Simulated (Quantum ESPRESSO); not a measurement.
## PbF2 (Fluorocronite): electronic free energy of the static lattice less the lowest against volume, fitted and tested on a withheld row

The database entry behind the starting cell differs from later determinations by our own check (0.1 to 0.3 % short, probably kX units), so it need not match the best structure at ambient conditions.

System: PbF2 (Fluorocronite), 1 Pb and 2 F in the cell, space group Fm-3m. From the study “PbF2 (Fluorocronite): from Born charge to LO-TO splitting”.

Method: DFT LDA, scalar-relativistic, plane waves, GBRV ultrasoft pseudopotentials (Quantum ESPRESSO 7.5). Settings shared by all rows: cutoff 55 Ry, 8×8×8 k-mesh, fixed occupations, SCF threshold 1.00e-12 Ry.

Each row is one run; the cell is scaled evenly and the fractional positions agree within 0.0002.

The table, with one value held back (times on 4 MPI ranks of Arm Neoverse V1, shared host):

```
volume (Å³/atom)  electronic free energy of the static lattice less the lowest (meV/atom)  time
          15.325                                                                    18.71  11 s
          15.814                                                                     4.52  12 s
          16.303                                                                     0.00  10 s
          16.792                                                                        ?  13 s
          17.281                                                                    14.01  12 s
```

Fit the rows given and predict the electronic free energy of the static lattice less the lowest at volume = 16.792 Å³/atom.

**Law.** Energy against volume follows the Birch–Murnaghan form, which is a polynomial in the Eulerian strain: second order (which fixes B′ at 4), a parabola in t = (V/16.303)^(−2/3) − 1. In symbols, E = c0 + c1 t + c2 t², with electronic free energy of the static lattice less the lowest in meV/atom.

**Fit.** Least squares on 4 rows gives c0 = -0.048496, c1 = 17.503 and c2 = 10153.2.

```
volume (Å³/atom)          t  computed     fit  computed − fit
          15.325   0.042105     18.71  18.688           0.022
          15.814    0.02051      4.52   4.581          -0.061
          16.303          0      0.00  -0.048           0.048
          17.281  -0.038094     14.01  14.019          -0.009
```

The slope vanishes at t = -8.62e-4, so the minimum lies at V = 16.303 × (1 + t)^(−3/2) = 16.32 Å³/atom. There B = V d²E/dV² = (4/9)(1 + t)² (d²E/dt²) / V = 88.4 GPa.

**Prediction.** At volume = 16.792 Å³/atom, t = -0.019509, so the law predicts 3.475 meV/atom. The computed value is 3.59 meV/atom, 0.115 above the prediction. The row lies between fitted rows, so this is an interpolation.

[Host names and launcher messages were left out of these logs when they were recorded.]

[Logs are printed without paths, hosts, clocks, repeated set-up lines and the standing remarks that a program may print on its own settings, such as how far it seeks lower states.]

[Hosts, paths, dates, database ids (printed as entryN), source tags and the programs' standing remarks are cut or masked in the printed files.]
